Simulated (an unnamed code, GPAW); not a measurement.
# Energy-loss spectra of PbI2 (model structure) at finite momentum

What would EELS show for PbI2 (model structure) at finite q? The structure is a model built here, which may or may not match a known phase. The cell is first relaxed with the unnamed code.

Method: DFT, revPBE, plane-wave PAW (GPAW data sets), scalar-relativistic, RPA, finite momentum transfer, in GPAW 26.7.0.

Most raw output is cut from this account.

### Step 1. The structure

The cell holds 3 atoms: 1 Pb and 2 I. Cell: a = 4.373 Å, b = 4.373 Å, c = 30.989 Å, α = 90.0°, β = 90.0°, γ = 120.0°. All Ge replaced by Pb in a single layer of GeI2. Vacuum lies along c. The height across the vacuum is the one that the program set for its solve, not the one typed.

Coordinates:

```cif
data_structure
_symmetry_space_group_name_H-M 'P 1'
_symmetry_Int_Tables_number 1
_cell_length_a 4.3728
_cell_length_b 4.3728
_cell_length_c 30.9892
_cell_angle_alpha 90.000
_cell_angle_beta 90.000
_cell_angle_gamma 120.000
_cell_volume 513.17
loop_
_atom_site_label
_atom_site_type_symbol
_atom_site_fract_x
_atom_site_fract_y
_atom_site_fract_z
_atom_site_occupancy
Pb1 Pb 0.33333 0.66667 0.31293 1
I2 I 0.00000 0.00000 0.37093 1
I3 I 0.66667 0.33333 0.25493 1
```

### Step 2. Relaxation

Spectra hang on bond lengths, so the cell is first brought to its minimum.

This step: DFT, revPBE, plane-wave PAW, default files, scalar-relativistic, relaxation (unnamed code).

The input, input.yaml:

```yaml
crystal:
  lattice:
    - [4.3728191019, 0.0, 0.0]
    - [-2.1864095509, 3.7869724284, 0.0]
    - [0.0, 0.0, 19.395]
  atoms:
    - { symbol: Pb, position: [0.3333333333, 0.6666666667, 0.5] }
    - { symbol: I, position: [0.0, 0.0, 0.59266836] }
    - { symbol: I, position: [0.6666666667, 0.3333333333, 0.40733164] }
  periodic: [true, true, false]
kpoints:
  mp_grid: { grid: [6, 6, 1] }
scf:
  occupations: { method: fermi_dirac, width: 0.05 }
hamiltonian:
  xc: revpbe
output:
  forces: true
  stress: true
relax:
  f_tol: 0.02
  max_steps: 50
  cell: {}
```

Launch:

```sh
dft run input.yaml --threads 1 --pin off --max-ram 4096MiB --backend cpu --events-out ev --progress --plain --runs-dir out
```

It took 32 s on 1 thread of Arm Neoverse V2, shared host; peak memory 0.65 GiB.

With the open boundary the program solves in a cell lengthened to 31.0 Å along the normal; volumes below are of that cell.

Step by step:

| step | energy less that of the first step (eV) | largest force component (eV/Å) | volume (Å³) |
| --- | --- | --- | --- |
| 1 | 0.0000 | 1.1413 | 513.17 |
| 2 | -0.3249 | 0.1302 | 527.47 |
| 3 | -0.3891 | 0.0001 | 550.91 |
| 4 | -0.4388 | 0.0599 | 594.00 |
| 5 | -0.4424 | 0.0134 | 609.10 |
| 6* | -0.4450 | 0.0133 | 609.10 |

Relaxation steps marked * repeat the geometry before them on a plane-wave basis chosen anew for their cell, so energy and pressure can jump there.

The run keeps the 12 symmetry operations that it works with, so distortions that break them were not tested.

| cell as run | before | after | change |
| --- | --- | --- | --- |
| a (Å) | 4.373 | 4.764 | +8.9 % |
| b (Å) | 4.373 | 4.764 | +8.9 % |

The atoms that moved most (Å, along periodic axes as changes of fractional coordinates times the final cell, across vacuum about the mean position):

| atom | dx | dy | dz | length |
| --- | --- | --- | --- | --- |
| I3 | 0.000 | 0.000 | -0.048 | 0.048 |
| I2 | 0.000 | 0.000 | 0.048 | 0.048 |

The relaxed structure:

```
Pb I
1.0
     4.76404    0.00000    0.00000
    -2.38202    4.12578    0.00000
     0.00000    0.00000   30.98921
Pb I
1 2
Direct
  0.33333 0.66667 0.31293
  0.00000 0.00000 0.37247
  0.66667 0.33333 0.25339
```

The relaxation ends with a largest force component of 0.013 eV/Å.

### Step 3. Ground state

The self-consistent density comes first; it also tells whether there is a gap, which decides the occupations and the need for a Drude term.

This step: DFT, revPBE, plane-wave PAW (GPAW data sets), scalar-relativistic, ground state (GPAW 26.7.0).

The cell differs from the one that the last finished run ended in (c 30.989 → 19.395 Å).

The input, gs.py:

```python
from ase import Atoms
from ase.dft.bandgap import bandgap
from gpaw import GPAW, PW, FermiDirac

atoms = Atoms(['Pb', 'I', 'I'],
              cell=[[4.764038769715, -0.000000000029, 0.000000000000],
                    [-2.382019384832, 4.125778599202, 0.000000000000],
                    [0.000000000000, 0.000000000000, 19.395000000000]],
              scaled_positions=[[0.333333333333, 0.666666666667, 0.500000000000],
                                [1.000000000000, 0.000000000000, 0.595131607500],
                                [0.666666666667, 0.333333333333, 0.404868392500]],
              pbc=[True, True, False])
atoms.calc = GPAW(mode=PW(450), xc='revPBE', kpts={'size': (6, 6, 1), 'gamma': True},
                  occupations=FermiDirac(0.05), maxiter=150, txt='gs.txt')
print('energy (eV)', atoms.get_potential_energy())
print('Fermi level (eV)', atoms.calc.get_fermi_level())
print('valence electrons', atoms.calc.get_number_of_electrons())
print('gap (eV)', bandgap(atoms.calc, output=None)[0])
print('direct gap (eV)', bandgap(atoms.calc, direct=True, output=None)[0])
atoms.calc.write('gs.gpw')
```

Launch:

```sh
OMP_NUM_THREADS=1 python gs.py
```

Read-outs, printed or worked out from the files:

| Property | Result |
| --- | --- |
| energy | -8.148 eV |
| Fermi energy | -2.046 eV |
| gap on the k-mesh | 2.569 eV |
| direct gap on the mesh | 2.898 eV |
| electrons | 28 |

There is a gap, 2.57 eV on this mesh (points off the mesh can give less).

### Step 4. Bands for the response

At the fixed density, many empty bands are solved on the mesh of the response, since the spectrum sums over them.

This step: DFT, revPBE, plane-wave PAW (GPAW data sets), scalar-relativistic, bands at fixed density (GPAW 26.7.0).

The input, nscf.py:

```python
from ase.dft.bandgap import bandgap
from gpaw import GPAW, FermiDirac

calc = GPAW('gs.gpw').fixed_density(kpts={'size': (16, 16, 1), 'gamma': True}, nbands=72, convergence={'bands': 66},
                                    occupations=FermiDirac(0.001), txt='nscf.txt')
print('gap (eV)', bandgap(calc, output=None)[0])
print('direct gap (eV)', bandgap(calc, direct=True, output=None)[0])
print('top band over the Fermi level (eV)', min(calc.get_eigenvalues(kpt=k)[65] for k in range(len(calc.get_ibz_k_points()))) - calc.get_fermi_level())
calc.write('full.gpw', mode='all')
```

Launch:

```sh
OMP_NUM_THREADS=1 python nscf.py
```

Read-outs, printed or worked out from the files:

```
gap on the k-mesh      : 2.560 eV
direct gap on the mesh : 2.882 eV
```

### Step 5. Loss at finite momentum

At finite momentum transfer the loss function −Im 1/ε shows plasmons and single-particle transitions.

This step: DFT, revPBE, plane-wave PAW (GPAW data sets), scalar-relativistic, RPA, finite momentum transfer (GPAW 26.7.0).

The input, eels.py:

```python
import numpy as np
from gpaw.response.df import DielectricFunction

df = DielectricFunction('full.gpw', frequencies={'type': 'nonlinear', 'domega0': 0.03, 'omega2': 8},
                        ecut=50,
                        eta=0.15,
                        nbands=66,
                        truncation='2D',
                        txt='df.txt')
for i, q_c in enumerate([[0.0625000000, 0.0625000000, 0.0000000000], [0.1250000000, 0.1250000000, 0.0000000000], [0.1875000000, 0.1875000000, 0.0000000000], [0.3750000000, 0.3750000000, 0.0000000000], [0.5000000000, 0.5000000000, 0.0000000000]]):
    df.get_eels_spectrum(xc='RPA', q_c=np.array(q_c), filename=f'eels_{i}.csv')
```

Launch:

```sh
OMP_NUM_THREADS=1 python eels.py
```

This step gave:

| Quantity | Value |
| --- | --- |
| centre of weight of the strongest loss peak in the window | 5.854 eV |

The loss function −Im 1/ε(q,E) has structure finer than the step of the table below, so its rows give means over 1 eV, whole bins alone (the curve runs from 0 to 16.3 eV). Peaks (eV: height): q = 0.16 Å⁻¹ 5.9: 2.41, 12.1: 0.815; q = 0.33 Å⁻¹ 6.0: 1.06, 12.4: 0.569; q = 0.49 Å⁻¹ 6.1: 0.606, 12.4: 0.397; q = 0.99 Å⁻¹ 7.2: 0.200, 12.3: 0.246; q = 1.32 Å⁻¹ 5.0: 0.0502, 7.3: 0.0850, 12.3: 0.180.

The momentum lies along (0.50, 0.87, 0.00); shown as far as the bands summed reach, 16 eV; for a sheet the height is as the program scales it. The loss function −Im 1/ε(q,E) by energy loss; means over each step:

| energy loss (eV) | q = 0.16 Å⁻¹ | q = 0.33 Å⁻¹ | q = 0.49 Å⁻¹ | q = 0.99 Å⁻¹ | q = 1.32 Å⁻¹ |
| --- | --- | --- | --- | --- | --- |
| 1 | 0.00349 | 0.00188 | 0.00130 | 5.5e-4 | 4.0e-4 |
| 2 | 0.00888 | 0.00458 | 0.00312 | 0.00129 | 9.9e-4 |
| 3 | 0.0351 | 0.0145 | 0.00891 | 0.00344 | 0.00357 |
| 4 | 0.144 | 0.0579 | 0.0374 | 0.0193 | 0.0236 |
| 5 | 0.350 | 0.148 | 0.106 | 0.0446 | 0.0390 |
| 6 | 1.35 | 0.723 | 0.437 | 0.0589 | 0.0212 |
| 7 | 0.368 | 0.317 | 0.258 | 0.143 | 0.0565 |
| 8 | 0.433 | 0.257 | 0.199 | 0.108 | 0.0567 |
| 9 | 0.552 | 0.338 | 0.231 | 0.118 | 0.0669 |
| 10 | 0.531 | 0.375 | 0.283 | 0.126 | 0.0742 |
| 11 | 0.499 | 0.366 | 0.269 | 0.138 | 0.0856 |
| 12 | 0.664 | 0.451 | 0.331 | 0.216 | 0.159 |
| 13 | 0.538 | 0.516 | 0.384 | 0.224 | 0.162 |
| 14 | 0.351 | 0.405 | 0.374 | 0.201 | 0.150 |
| 15 | 0.300 | 0.355 | 0.361 | 0.225 | 0.169 |

### Step 6. Summary of results

* centre of weight of the strongest loss peak in the window (loss at finite momentum, q = 0.17 per Å): 5.85 eV

At q = 0.16 Å⁻¹ the loss function has distinct maxima near 5.9 eV, 9.2 eV and 12.1 eV. Heights and fine structure depend on the k-mesh and the broadening typed. Spin-orbit coupling is left out although heavy atoms are present. The window ends at 16 eV, and stronger loss can lie above it. Excitons are missing, and the revPBE gap sets the onset of loss too low as a rule.

[Machine, clock and banner lines and Python warnings are left out of the logs.]

[Logs are printed without paths, hosts, clocks, repeated set-up lines and the standing remarks that a program may print on its own settings, such as how far it seeks lower states.]

[Hosts, paths, dates, database ids (printed as entryN), source tags and the programs' standing remarks are cut or masked in the printed files.]
